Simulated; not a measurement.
# The self-interstitial S_i (6-fold void) in SrAl2S4 (Cccm) at charge +1, part 2 of 2

How does the lattice of SrAl2S4 (Cccm) respond to S_i (6-fold void) at charge +1, and which states lie at the filling edge? The model is a cell of 56 host atoms with 1 S put in.

Plane-wave PAW DFT, PBEsol; relaxation and single points of a defect supercell at fixed charge in a uniform background.

So far. Step 2 (Relaxation, PBEsol): Among the atoms that came to bonding distance: S42–S57 2.06 Å (from 3.21).

## Step 3: Single point on the relaxed structure

Level of this step: plane-wave PAW DFT, PBEsol; single point of a charged defect supercell on the structure relaxed with PBEsol.

Defect states can disperse in a cell of this size, so the energy is taken again at a 2×2×2 shifted mesh, on the relaxed structure. This run also reports how far each state near the gap is spread, and the spin density at the nuclei.

The sampling is now a 2×2×2 shifted mesh.

The input, qp1_M1.point/input.yaml:

```yaml
crystal:
  checkpoint: "../qp1_M1.relax.run"
  host: checkpoint
total_charge: 1
basis:
  ecutwfc: 420
  xc_grid: 2
hamiltonian:
  xc: pbesol
kpoints:
  mp_grid: { grid: [2, 2, 2], shift: [0.5, 0.5, 0.5] }
magnetization:
  spin_polarized: true
  initial_magnetization: 1
  spin_locking: { lock_magnetization: hard }
scf:
  occupations: { method: fermi_dirac, width: 0.01 }
  max_iter: 100
output:
  forces: true
  eigenvalues: true
  charged_corrections:
    epsilon: [5.15, 4.65, 4.64]
    static_epsilon: [9.32, 8.46, 7.92]
    defect_position: [0.110877, 0.110877, 0.889123]
  eigenstates: { localisation: true }
  populations: true
  efg: {}
checkpoint:
  read: "../qp1_M1.relax.run"
  write: "../qp1_M1.point.run"
  compress: false
  write_wavefunctions: false
  write_every: 100000
```

Started as:

```bash
dft run input.yaml --threads 4 --pin off --max-ram 7536MiB --backend cpu --events-out ev --progress --plain --runs-dir out
```

Numbers of over 12 decimals in the logs are rounded to 6 here.

Log:

```text
[...]
crystal.checkpoint: the structure is that of <dir>, a `relax` run, at its step 14: its result, under pbesol at a charge of 1 e; 57 atoms read, 0 with a starting moment; crystal.structure_sha256 for this input is
Sr: output.efg is read without spin–orbit coupling, which moves field gradients at and beside such atoms by some per cent and up to a factor of two; PAW files take it under magnetization.noncollinear and magnetization.spin_orbit
[...]
Crystal: 57 atoms, lattice volume = 1277.713 Å³
Basis set: ecut = 420 eV, 24919 PW (Γ), exchange–correlation on 200×162×160 points (8 copies of the dense FFT grid, shifted against one another)
Bands: 220, of which v1, the nominal top of the filled ones, is band 163 counted from 1 (162 counted from 0)
Symmetry: 1 space group operations
[...]
k-points: 4 of 8 (time reversal used)
[...]
Stability of the state it starts from, as read at its close in the collinear treatment: not read negative (Ritz values of 1 − χ₀K, real part plus size of imaginary part, from 0.99 to 1.3, by its mixing steps under no symmetry); [...]
Starting moments: Σ|m| = 1 μB on 57 of 57 sites; this step starts from the density that it was given
[...]
iter 1 solved again at ethr=6.43e-7 eV; its pass at ethr=3.10e-3 eV (dr2=2.09e-3 eV) is discarded
[...]
SCF iter   6: F=-65618.469912 eV  HF=-65618.469912 eV  |F-HF|=3.78e-8  |Δ(HF+E_count)|=   3.97e-7  Δρ=6.71e-7 (↑6.47e-7 ↓6.71e-7)  dr2=4.76e-8  dr2_m=2.66e-10  M=1.000 μB ∫|m|=1.088 μB  ethr=3.08e-11  ⟨swp⟩=8.9  Hψ=8602  notcnv=0
SCF 1 converged in 6 iterations: F = -65618.469912 eV  dr2 = 4.76e-8
[...]
SCF converged after 6 iterations
[...]
Magnetization: 1.0000 μB (163.0000 up, 162.0000 down)
Absolute magnetization: 1.0864 μB (∫|ρ↑−ρ↓|, with the PAW one-centre terms)
[...]
Per-site moments (μB) at R_I (Å): [(0.00197233, 1.225712), (-0.00203711, 1.167333), (-4.169585261895019e-5, 1.246088), [... 54 left out ...]
Free energy (F): -65618.469912 eV
[...]
Internal energy: -65618.469912 eV  (E = F + TS)
E sigma→0 (E₀):  -65618.469912 eV
Fermi energy:    5.464950 (↑ 6.296224, ↓ 5.202241) eV
[...]
--- Forces (eV/Å), atoms counted from 1 ---
  atom   1  Sr     0.00075088    -0.01089741    -0.00214377
  atom   2  Sr     0.00555413    -0.00266414    -0.01015531
  atom   3  Sr     0.00383917    -0.00549819    -0.01122705
  [... 5 atoms left out ...]
  atom   9  Al     0.02847504    -0.00547281     0.00263786
  [... 6 atoms left out ...]
  atom  16  Al     0.00002889     0.00357171     0.00068181
  [... 10 atoms left out ...]
  atom  27  S      0.01772529     0.00325814     0.00243935
  [... 2 atoms left out ...]
  atom  30  S     -0.01174083    -0.01524639     0.00241784
  [... 11 atoms left out ...]
  atom  42  S     -0.02328412     0.00177517     0.00212988
  [... 1 atom left out ...]
  atom  44  S     -0.01300874     0.00800062     0.00028664
  atom  45  S      0.02648458     0.00850583     0.00917331
  atom  46  S      0.02633180     0.00629398     0.01821566
  [... 10 atoms left out ...]
  atom  57  S     -0.00992456     0.00499453    -0.00380141
  max |Σ_I F_I| component: 3.75e-5 eV/Å
--- PAW observables at the nuclei: V_zz in 10²¹ V/m², potentials from the cell's mean, atoms counted from 1 ---
  [... 4 lines on atoms farther from the defect left out ...]
  atom   3  Sr V_zz =    +3.245611   η = 0.4967   by run symmetry: allowed
            electrostatic potential = -5506.469373 V   contact ρ = 400380.217556 e/Å³   contact ρ_s (e/Å³): all electrons -0.001425, valence -0.001396
  [... 10 lines on atoms farther from the defect left out ...]
  atom   9  Al V_zz =    -1.267360   η = 0.3860   by run symmetry: allowed
[...]
atom  16  Al V_zz =    -1.273314   η = 0.3349   by run symmetry: allowed
[...]
atom  27  S  V_zz =    -5.006871   η = 0.6835   by run symmetry: allowed
[...]
atom  30  S  V_zz =    +3.075500   η = 0.5328   by run symmetry: allowed
[...]
atom  42  S  V_zz =   +17.492721   η = 0.0623   by run symmetry: allowed
[...]
atom  44  S  V_zz =    -4.825743   η = 0.5747   by run symmetry: allowed
[...]
atom  45  S  V_zz =    -5.096733   η = 0.5503   by run symmetry: allowed
[...]
atom  46  S  V_zz =    -4.784681   η = 0.6599   by run symmetry: allowed
[...]
atom  57  S  V_zz =   -26.045530   η = 0.9307   by run symmetry: allowed
[...]
F Makov-Payne    = n/a  (the rows are of the electrons' constant alone; dft place-levels tells what screens the charge)
[...]
--- Band table (eV; the first three rows and the last of 8) ---
[...]
[... further k-points left out ...]
--- Löwdin populations: 57 sites ---
  site symbol       q [e]    m [muB]
     0     Sr      8.3231     0.0013
     1     Sr      8.3303    -0.0016
     2     Sr      8.3288    -0.0003
  [... 5 atoms left out ...]
     8     Al      2.4502    -0.0017
  [... 6 atoms left out ...]
    15     Al      2.4471    -0.0001
  [... 10 atoms left out ...]
    26      S      6.5722     0.0003
  [... 2 atoms left out ...]
    29      S      6.4841     0.1158
  [... 11 atoms left out ...]
    41      S      6.0726     0.0402
  [... 1 atom left out ...]
    43      S      6.5555     0.0010
    44      S      6.5717     0.0066
    45      S      6.5364    -0.0004
  [... 10 atoms left out ...]
    56      S      6.1209     0.5347
  spilling = 0.012332 (of n_electrons = 325.000000)
```

Elapsed: 2.5 min, on 4 threads of Arm Neoverse V1, shared host; peak memory 5.4 GiB.

In the SCF lines HF is the Harris–Foulkes energy and dr2 the Hartree energy of the density residual, in eV; the loop may stop once dr2 is under the threshold and the program's other checks hold. Hψ counts applications of the Hamiltonian.

Under PBEsol at a 2×2×2 shifted mesh the largest force component on this structure is 0.04 eV/Å.

States next to the filling edge at the first k-point, on the run's own zero (eigenstates.tsv). The participation number counts the atoms that a state is spread over, of 57; bands count from 0.

```tsv
spin	band	energy (eV)	occupation	participation	largest share on	share
down	156	4.338	1.00	26.3	S43	0.08
down	157	4.341	1.00	32.5	S53	0.07
down	158	4.386	1.00	27.5	S43	0.07
down	159	4.458	1.00	24.4	S50	0.07
down	160	4.532	1.00	21.3	S47	0.08
down	161	4.673	1.00	8.9	S57	0.29
down	162	5.751	0.00	4.0	S57	0.45
down	163	7.545	0.00	4.3	S57	0.36
down	164	8.546	0.00	38.5	Sr1	0.06
down	165	8.619	0.00	37.8	Al24	0.08
down	166	8.712	0.00	41.5	Al18	0.07
up	157	4.332	1.00	30.4	S49	0.06
up	158	4.370	1.00	27.4	S43	0.07
up	159	4.444	1.00	25.8	S50	0.07
up	160	4.508	1.00	24.3	S30	0.08
up	161	4.577	1.00	16.6	S57	0.18
up	162	5.196	1.00	5.1	S57	0.37
up	163	7.412	0.00	4.1	S57	0.37
up	164	8.540	0.00	38.0	Sr1	0.06
up	165	8.611	0.00	37.6	Al24	0.08
up	166	8.702	0.00	41.7	Al18	0.07
up	167	8.737	0.00	48.6	Al18	0.04
```

Under PBEsol at the first k-point of a 2×2×2 shifted mesh, the highest filled state is spin up, spread over 5 of 57 atoms, and the lowest empty one, 0.55 eV above it, is spin down, spread over 4 of 57 atoms.

Valence electrons by atom (Löwdin), nearest atoms first, with the excess over far atoms of the same element, which can also hold differences between inequivalent host sites (the log counts sites from 0):

```tsv
atom	distance from the centre (Å)	electrons	excess
S57	1.28	6.121	-0.432
Sr3	2.87	8.329	0.010
S27	2.93	6.572	0.019
S30	2.99	6.484	-0.069
S46	3.03	6.536	-0.017
S45	3.09	6.572	0.019
S42	3.14	6.073	-0.481
S44	3.21	6.556	0.002
```

The largest moments in the atoms' spheres: S57 0.28, S34 0.11, S30 0.07, S42 0.02, S52 0.01, S37 0.01 μB.

Contact couplings A = (2/3) μ0 ge μB gN μN ρs / (2S h), for each element's most abundant magnetic isotope:

```tsv
atom	isotope	distance from the centre (Å)	contact spin density (e/Å³)	A (MHz)
S34	33S	3.50	1.13	57.5
S30	33S	2.99	0.421	21.4
S57	33S	1.28	0.361	18.4
Al18	27Al	4.03	0.0338	5.8
Al22	27Al	3.85	-0.0327	-5.6
Al17	27Al	5.00	0.0207	3.6
Al24	27Al	4.97	0.0195	3.4
S53	33S	6.54	0.0610	3.1
Sr6	87Sr	5.75	0.0918	-2.6
Sr2	87Sr	3.60	-0.0823	2.4
```

## Step 4: A variation

The first relaxation is repeated from another random start, with a change in its input.

The input, qp1_M1.try0/input.yaml:

```yaml
crystal:
  lattice:
    - [0.0, 10.36681709, 10.41477452]
    - [5.91708563, 0.0, 10.41477452]
    - [5.91708563, 10.36681709, 0.0]
  atoms:
    - { symbol: Sr, position: [0.375, 0.875, 0.125] }
    - { symbol: Sr, position: [0.375, 0.875, 0.625] }
    - { symbol: Sr, position: [0.875, 0.375, 0.125] }
[... 5 atom lines left out ...]
    - { symbol: Al, position: [0.11860939, 0.88139061, 0.11981368] }
[... 6 atom lines left out ...]
    - { symbol: Al, position: [0.88139061, 0.11860939, 0.88018632] }
[... 10 atom lines left out ...]
    - { symbol: S, position: [0.82363615, 0.17636385, 0.09106717] }
[... 2 atom lines left out ...]
    - { symbol: S, position: [0.17636385, 0.82363615, 0.90893283] }
[... 3 atom lines left out ...]
    - { symbol: S, position: [0.34106717, 0.15893283, 0.57363615] }
[... 7 atom lines left out ...]
    - { symbol: S, position: [0.41743096, 0.91743096, 0.83256904] }
[... 1 atom line left out ...]
    - { symbol: S, position: [0.91743096, 0.41743096, 0.83256904] }
    - { symbol: S, position: [0.08256904, 0.08256904, 0.16743096] }
    - { symbol: S, position: [0.08256904, 0.08256904, 0.66743096] }
[... 10 atom lines left out ...]
    - { symbol: S, position: [0.110877, 0.110877, 0.889123] }
  host:
    repeats: [1, 1, 1]
    atoms:
      - { symbol: Sr, position: [0.375, 0.875, 0.125] }
      - { symbol: Sr, position: [0.375, 0.875, 0.625] }
      # ... 54 more atoms of the perfect host
total_charge: 1
basis:
  ecutwfc: 420
  xc_grid: 2
hamiltonian:
  xc: pbesol
kpoints:
  mp_grid: { grid: [1, 1, 1], shift: [0.25, 0.25, 0.25] }
magnetization:
  spin_polarized: true
  initial_magnetization: 1
  spin_locking: { lock_magnetization: hard }
scf:
  occupations: { method: fixed }
  max_iter: 100
output:
  forces: true
  charged_corrections:
    epsilon: [5.15, 4.65, 4.64]
    static_epsilon: [9.32, 8.46, 7.92]
    defect_position: [0.110877, 0.110877, 0.889123]
relax:
  f_tol: 0.05
  max_steps: 40
  random_displacement: { amplitude: 0.05, seed: 774 }
```

Log:

```text
[...]
Crystal: 57 atoms, lattice volume = 1277.713 Å³
Basis set: ecut = 420 eV, 24919 PW (Γ), exchange–correlation on 200×162×160 points (8 copies of the dense FFT grid, shifted against one another)
Bands: 220, of which v1, the nominal top of the filled ones, is band 163 counted from 1 (162 counted from 0)
Symmetry: 1 space group operations
k-points: 1
[...]
Starting moments: Σ|m| = 1 μB on 57 of 57 sites
[...]
SCF iter   1: F=—  HF=-65630.945823 eV  |F-HF|=—  |Δ(HF+E_count)|=         —  Δρ=2.15e-2 (↑1.98e-2 ↓2.15e-2)  dr2=4.25e1  dr2_m=1.54e-1  M=1.000 μB ∫|m|=1.015 μB  β_m=0.30  ethr=3.10e-3  ⟨swp⟩=8.0  Hψ=1622  notcnv=0  defer=106
[...]
SCF iter  24: F=-65616.553754 eV  HF=-65616.553754 eV  |F-HF|=1.47e-7  |Δ(HF+E_count)|=   2.26e-6  Δρ=4.32e-6 (↑4.32e-6 ↓3.96e-6)  dr2=1.55e-7  dr2_m=1.75e-7  M=1.000 μB ∫|m|=1.541 μB  ethr=1.50e-10  ⟨swp⟩=4.0  Hψ=1041  notcnv=0
[...]
SCF 1 converged in 24 iterations: F = -65616.553754 eV  dr2 = 1.55e-7
[...]
relax step   1: F+E_penalty+E_count = -65616.55375449 eV  Δ(F+E_penalty+E_count) = +0.000e0 eV  max|allowed force component| = 9.762e-1 eV/Å  Δτ_max = 0.0000 Å  (24 SCF iters, dr2 threshold 6.25e-5 eV, accepted)
[...]
relax step   2: F+E_penalty+E_count = -65617.12645133 eV  Δ(F+E_penalty+E_count) = -5.727e-1 eV  max|allowed force component| = 6.170e-1 eV/Å  Δτ_max = 0.1220 Å  (11 SCF iters, dr2 threshold 5.96e-5 eV, accepted)
[...]
atom   2  Sr     0.00351330     0.00133580     0.00081996
  atom   3  Sr     0.02734053    -0.01004074     0.00879872
  [... 12 atoms left out ...]
  atom  16  Al    -0.01165831     0.01121370     0.00422876
  [... 10 atoms left out ...]
  atom  27  S     -0.00205607    -0.01294893     0.00335129
  [... 2 atoms left out ...]
  atom  30  S     -0.01038179    -0.01008963     0.00238577
  [... 11 atoms left out ...]
  atom  42  S     -0.00503889     0.00488940     0.00059307
  [... 1 atom left out ...]
  atom  44  S     -0.02822373    -0.03162481     0.00745579
  atom  45  S     -0.01062932     0.01307789     0.00187268
  atom  46  S     -0.00733428     0.00367249    -0.00365752
  [... 10 atoms left out ...]
  atom  57  S      0.00528080     0.01056121    -0.00394578
  max |Σ_I F_I| component: 1.63e-5 eV/Å
[...]
--- Band table (eV) ---
[...]
--- Relaxed structure (13 steps of the walk, 13 accepted, 0 SCFs on fresh bases) ---
  F+E_penalty+E_count = -65618.43546301 eV   max|allowed force component| = 3.162e-2 eV/Å
  atoms:
    - { symbol: Sr, position: [0.388919, 0.866735, 0.113413] }
    - { symbol: Sr, position: [0.368047, 0.881530, 0.633012] }
    - { symbol: Sr, position: [0.824475, 0.439874, 0.162994] }
    [... 12 atoms left out ...]
    - { symbol: Al, position: [0.881416, 0.115586, 0.875912] }
    [... 10 atoms left out ...]
    - { symbol: S, position: [0.819414, 0.169520, 0.091219] }
    [... 2 atoms left out ...]
    - { symbol: S, position: [0.180861, 0.813322, 0.907261] }
    [... 11 atoms left out ...]
    - { symbol: S, position: [0.422429, 0.914903, 0.831161] }
    [... 1 atom left out ...]
    - { symbol: S, position: [0.917001, 0.419376, 0.840950] }
    - { symbol: S, position: [0.090084, 0.064032, 0.155529] }
    - { symbol: S, position: [0.081606, 0.084379, 0.666894] }
    [... 10 atoms left out ...]
    - { symbol: S, position: [0.061809, 0.152724, 0.998283] }
[key lines of the parts left out:]
SCF converged after 7 iterations
Magnetization: 1.0000 μB (163.0000 up, 162.0000 down)
Free energy (F): -65618.435463 eV
Fermi energy:    5.200681 (↑ 5.200681, ↓ 4.669770) eV
```

The job ended after 6.5 min (4 threads; peak memory 2.9 GiB; 26 min of CPU time).

What was changed: loose forces. The energy moves by 3.1 meV alone, so this change doesn't matter here.

From the caveats of place-levels on the PBEsol run of this state at a 2×2×2 shifted mesh, each cut to its opening words:

- charge +1 (1 μB): the far atoms show a dipole or second moment of the defect's charge, for which the correction takes or leaves out 0.067 eV: further moments aren't read, and [...]
- charge +1 (1 μB): its displacements don't fall off away from the defect: farther atoms stand 0.055 Å off the host's places

## Step 5: What came out

- charge: +1
- total moment: 1.00 μB, locked in the input
- energy gained in the first finished relaxation of this state as set up: 1.94 eV, from the start as set up
- largest displacement from the places given at the start: 1.28 Å
- neighbours of S57: S 2.06, Sr 2.83, S 2.90, S 3.09, Al 3.31, S 3.38 Å
- correction by place-levels, image charge and alignment (PBEsol): 0.34 eV
- highest filled state at the first k-point: spin up, spread over 5 of 57 atoms
- lowest empty state at the first k-point: 0.55 eV above it, spin down, spread over 4 of 57 atoms
- largest contact hyperfine coupling: 57 MHz (33S, S34)

In words: At charge +1 the cell relaxes by 1.94 eV from its start (a figure that depends in part on that start) in its first finished relaxation; after the last one (PBEsol) atoms stand up to 1.28 Å from the places given at the start; at the first k-point the highest filled state is spread over 5 of 57 atoms and the lowest empty one lies 0.55 eV above it. place-levels (PBEsol) holds charge +1 at 1 μB, and puts (+1/0) at 0.16 eV above the valence top, with a gap of 3.80 eV. The energy fell by 1.937 eV from the randomly displaced start; against the sites as typed, S57 ends farthest off, by 1.28 Å, once the mean shift is taken out. S57 ends 1.28 Å from where it was put, so the defect's name tells the start alone. Against a neutral run at the same places, place-levels reads the difference in charge as narrow (1.44 Å where it is widest against the cell, wide from 1.60 Å); the carrier so read can be that of either run. Keep in mind: PBEsol makes the gap too small and tends to spread out bound carriers.

[Logs are printed without paths, hosts, clocks, repeated set-up lines and the standing remarks that a program may print on its own settings, such as how far it seeks lower states.]

[Hosts, paths, dates, database ids (printed as entryN), source tags and the programs' standing remarks are cut or masked in the printed files.]

[A defect's name tells the site on which it was built; relaxed atoms can leave that site.]

[For some hosts the program warned that the k-mesh of the response run may be too coarse for force constants and the static dielectric constant; such warnings are not shown here.]
